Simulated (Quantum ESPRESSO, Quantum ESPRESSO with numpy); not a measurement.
# Strain and the band edges of BaO2, part 3 of 3

Wanted: volume and shear deformation potentials of BaO2, with elastic constants from the same runs. The cell was relaxed beforehand at this level; its volume lies 18.0 % under that of the starting entry.

Quantum ESPRESSO 7.5; DFT LDA, scalar-relativistic, plane waves, GBRV ultrasoft pseudopotentials.

So far. Step 2 (Ground state): At this level the gap is 1.66 eV on the k-mesh of the self-consistent run, which can miss the band edges. Step 3 (Curvature at the band edges): The refined gap is 1.656 eV, within a few meV of the value on the ground-state mesh. Spin–orbit coupling is left out, and with these heavy atoms it can move the edges and change the masses.

## 18. Ground state of the strained cell: along z, -1 %

The same strain reversed: the difference of the two runs gives the linear term.

The cell differs from the one that the last finished run ended in (c 3.495 → 3.426 Å).

Contents of relax.in:

```
 &control
    calculation='relax',
    prefix='x',
    outdir='./tmp',
    pseudo_dir='./pseudo',
    tprnfor=.true.,
    tstress=.true.,
    forc_conv_thr=1.5d-04,
    etot_conv_thr=1.0d-06,
    nstep=40,
 /
 &system
    ibrav=0,
    nat=3,
    ntyp=2,
    ecutwfc=45.0,
    ecutrho=270.0,
    occupations='fixed',
    nbnd=13,
 /
 &electrons
    conv_thr=1.0d-10,
    mixing_beta=0.7,
    electron_maxstep=100,
 /
 &ions
 /
ATOMIC_SPECIES
 Ba    137.3270  Ba.upf
 O      15.9990  O.upf
CELL_PARAMETERS angstrom
     1.954274262   -3.408227219    0.000000000
     1.954274262    3.408227219    0.000000000
     0.000000000    0.000000000    3.425517096
ATOMIC_POSITIONS crystal
 Ba     0.000000000   0.000000000   0.000000000
 O      0.391342786   0.608657214   0.500000000
 O      0.608657214   0.391342786   0.500000000
K_POINTS automatic
 6 6 6 0 0 0
```

Command:

```bash
$ OMP_NUM_THREADS=1 mpirun -n 4 pw.x -nk 4 -in relax.in > relax.out
```

Output:

```text
[banner, memory and clock lines left out]
Program PWSCF v.7.5

     Message from routine setup:
     using ibrav=0 with symmetry is DISCOURAGED, use correct ibrav instead

     G-vector sticks info

     bravais-lattice index     =            0
     lattice parameter (alat)  =       7.4243  a.u.
     unit-cell volume          =     307.9405 (a.u.)^3
     number of atoms/cell      =            3
     number of atomic types    =            2
     number of electrons       =        22.00
[...]
(criteria: energy <  1.0E-06 Ry, force <  1.5E-04 Ry/Bohr)

     End of BFGS Geometry Optimization

     Final energy             =    -135.0311033284 Ry

     File ./tmp/x.bfgs deleted, as requested
Begin final coordinates

ATOMIC_POSITIONS (crystal)
Ba               0.0000000000        0.0000000000        0.0000000000
O                0.3913300222        0.6086699778        0.5000000000
O                0.6086699778        0.3913300222        0.5000000000
End final coordinates

     XML data file, charge density, pseudopotentials, collected wavefunctions
[key lines of the parts left out:]
!    total energy              =    -135.03110333 Ry
convergence has been achieved in   4 iterations
```

The job ended after 9.3 s (4 MPI ranks of Arm Neoverse V1, shared host; peak memory 0.14 GiB).

## 19. Strained cell: along z, -1 %

Contents of bands.in:

```
 &control
  verbosity = 'high'
    calculation='bands',
    prefix='x',
    outdir='./tmp',
    pseudo_dir='./pseudo',
 /
 &system
  nbnd = 17
    ibrav=0,
    nat=3,
    ntyp=2,
    ecutwfc=45.0,
    ecutrho=270.0,
    occupations='fixed',
 /
 &electrons
  diago_full_acc = .true.
  diago_thr_init = 1.0d-9
    conv_thr=1.0d-10,
    mixing_beta=0.7,
    electron_maxstep=100,
 /
 ATOMIC_SPECIES
 Ba    137.3270  Ba.upf
 O      15.9990  O.upf
CELL_PARAMETERS angstrom
     1.954274262   -3.408227219    0.000000000
     1.954274262    3.408227219    0.000000000
     0.000000000    0.000000000    3.425517096
ATOMIC_POSITIONS crystal
 Ba     0.000000000   0.000000000   0.000000000
 O      0.391330022   0.608669978   0.500000000
 O      0.608669978   0.391330022   0.500000000
K_POINTS crystal
 2
   0.000000000  0.000000000  0.000000000 1
   0.500000000  0.500000000  0.500000000 1
```

Command:

```bash
$ OMP_NUM_THREADS=1 mpirun -n 4 pw.x -nk 4 -in bands.in > bands.out
```

Output:

```text
[banner, memory and clock lines left out]
Program PWSCF v.7.5

     Atomic positions and unit cell read from directory:
     ./tmp/x.save/

     Message from routine setup:
     using ibrav=0 with symmetry is DISCOURAGED, use correct ibrav instead

     Message from routine divide_et_impera:
     suboptimal parallelization: some nodes have no k-points

     G-vector sticks info

     bravais-lattice index     =            0
     lattice parameter (alat)  =       7.4243  a.u.
     unit-cell volume          =     307.9405 (a.u.)^3
     number of atoms/cell      =            3
[...]
Davidson diagonalization with overlap

     Computing kpt #:     1  of     1 on this pool

     ethr =  1.00E-09,  avg # of iterations = 47.0

     End of band structure calculation

          k = 0.0000 0.0000 0.0000 (  1563 PWs)   bands (ev):

   -16.8296 -10.9826  -4.1771  -1.6520  -1.1379  -1.1281   3.1276   6.1471
     6.6594   7.8016   9.6377  11.4710  14.4969  14.7256  15.9926  16.4514
    18.1519

          k = 1.0052 0.0000 0.5735 (  1576 PWs)   bands (ev):

   -16.2193 -11.2630  -4.9891  -2.1844  -2.1710  -1.2232   4.0976   4.4697
     4.9974   8.9912   9.7728  12.2593  16.2300  16.5245  18.5734  18.6632
    18.7566

     XML data file, pseudopotentials, collected wavefunctions
```

Run time: 1.4 s. Hardware: 4 MPI ranks; peak memory 0.14 GiB.

From the highest filled level of the list; bands 1 to 11 are filled. Levels at the listed points:

```csv
k1,k2,k3,band 9 (eV),band 10 (eV),band 11 (eV),band 12 (eV),band 13 (eV),band 14 (eV)
0,0,0,-3.113,-1.971,-0.1351,1.698,4.724,4.953
0.5,0.5,0.5,-4.775,-0.7816,0,2.486,6.457,6.752
```

## 20. Deformation potentials

Levels of different cells share no zero. Differences between bands need none; single edges are taken against the potential at the nuclei.

This step: DFT LDA, scalar-relativistic, plane waves, GBRV ultrasoft pseudopotentials (Quantum ESPRESSO with numpy post-processing).

This step gave:

* modulus for uniform scaling (Voigt): 86.8 GPa
* conduction volume potential: 1.918 eV, from the electrostatic potential at the nuclei
* valence volume potential: 1.694 eV, from the electrostatic potential at the nuclei
* longitudinal constants: 207.5, 78.8, 205.4 GPa, along x, y and z of the run's Cartesian frame, ions relaxed
* effective acoustic potentials: 2.04, 4.39 eV, electrons and holes, as the scattering model takes them: the volume part, with a shear part where a uniaxial potential or b and d were obtained; below cubic symmetry the r.m.s. over the strain directions that were run, each counted once
* bulk modulus: 50.2 GPa
* volume deformation potential of the gap: 0.224 eV, dE_gap/dlnV
* pressure coefficient of the gap: -81.3 meV/GPa

Central differences at +-0.01; hydro per unit volume strain; mean over a degenerate set; potential at the nuclei: smooth potential under a Gaussian of 0.2 Å, mean over atoms; neither reference gives absolute potentials. Deformation, by row:

```csv
strain,band,point,kx (Å⁻¹),ky (Å⁻¹),kz (Å⁻¹),"dE/d(strain), from the electrostatic potential at the nuclei (eV)",the same from the deepest semicore band (eV),lowest branch less the mean (eV),highest branch less the mean (eV)
hydro,conduction,Γ,0,0,0,1.918,-,-,-
hydro,valence,T,0,0.922,-0.908,1.694,-,-,-
xx,conduction,Γ,0,0,0,1.863,-,-,-
xx,valence,T,0,0.922,-0.908,3.757,-,-,-
yy,conduction,Γ,0,0,0,2.806,-,-,-
yy,valence,T,0,0.922,-0.908,-3.971,-,-,-
zz,conduction,Γ,0,0,0,1.065,-,-,-
zz,valence,T,0,0.922,-0.908,5.296,-,-,-
```

One per cent more volume, by uniform scaling, moves the gap of 1.66 eV by +2 meV.

## 21. What came out

| Quantity | Value |
| --- | --- |
| modulus for uniform scaling (Voigt) | 86.8 GPa |
| conduction volume potential | 1.918 eV, from the electrostatic potential at the nuclei |
| valence volume potential | 1.694 eV, from the electrostatic potential at the nuclei |
| longitudinal constants | 207.5, 78.8, 205.4 GPa, along x, y and z of the run's Cartesian frame, ions relaxed |
| effective acoustic potentials | 2.04, 4.39 eV, electrons and holes, as the scattering model takes them: the volume part, with a shear part where a uniaxial potential or b and d were obtained; below cubic symmetry the r.m.s. over the strain directions that were run, each counted once |
| bulk modulus | 50.2 GPa |
| volume deformation potential of the gap | 0.224 eV, dE_gap/dlnV |
| pressure coefficient of the gap | -81.3 meV/GPa |

What this shows: The gap changes by 0.22 eV per unit of uniform volume strain, and by -81 meV per GPa of hydrostatic pressure. The gap hardly moves with uniform scaling of the cell. Pressure strains the axes unevenly, the soft one most, so the pressure coefficient follows from the strain along each axis and is not the volume potential over the bulk modulus. Differences between bands need no reference. Shifts of a single edge depend on the reference, and the one used here is not absolute. Spin–orbit coupling is left out, which can shift and split bands of the heavier elements. Below cubic symmetry pressure strains the axes unequally, so the pressure coefficient is built from the potentials along the axes and differs from −a/B.

[Launcher and loader lines and one remark on files are left out of these logs.]

[Logs are printed without paths, hosts, clocks, repeated set-up lines and the standing remarks that a program may print on its own settings, such as how far it seeks lower states.]

[Hosts, paths, dates, database ids (printed as entryN), source tags and the programs' standing remarks are cut or masked in the printed files.]
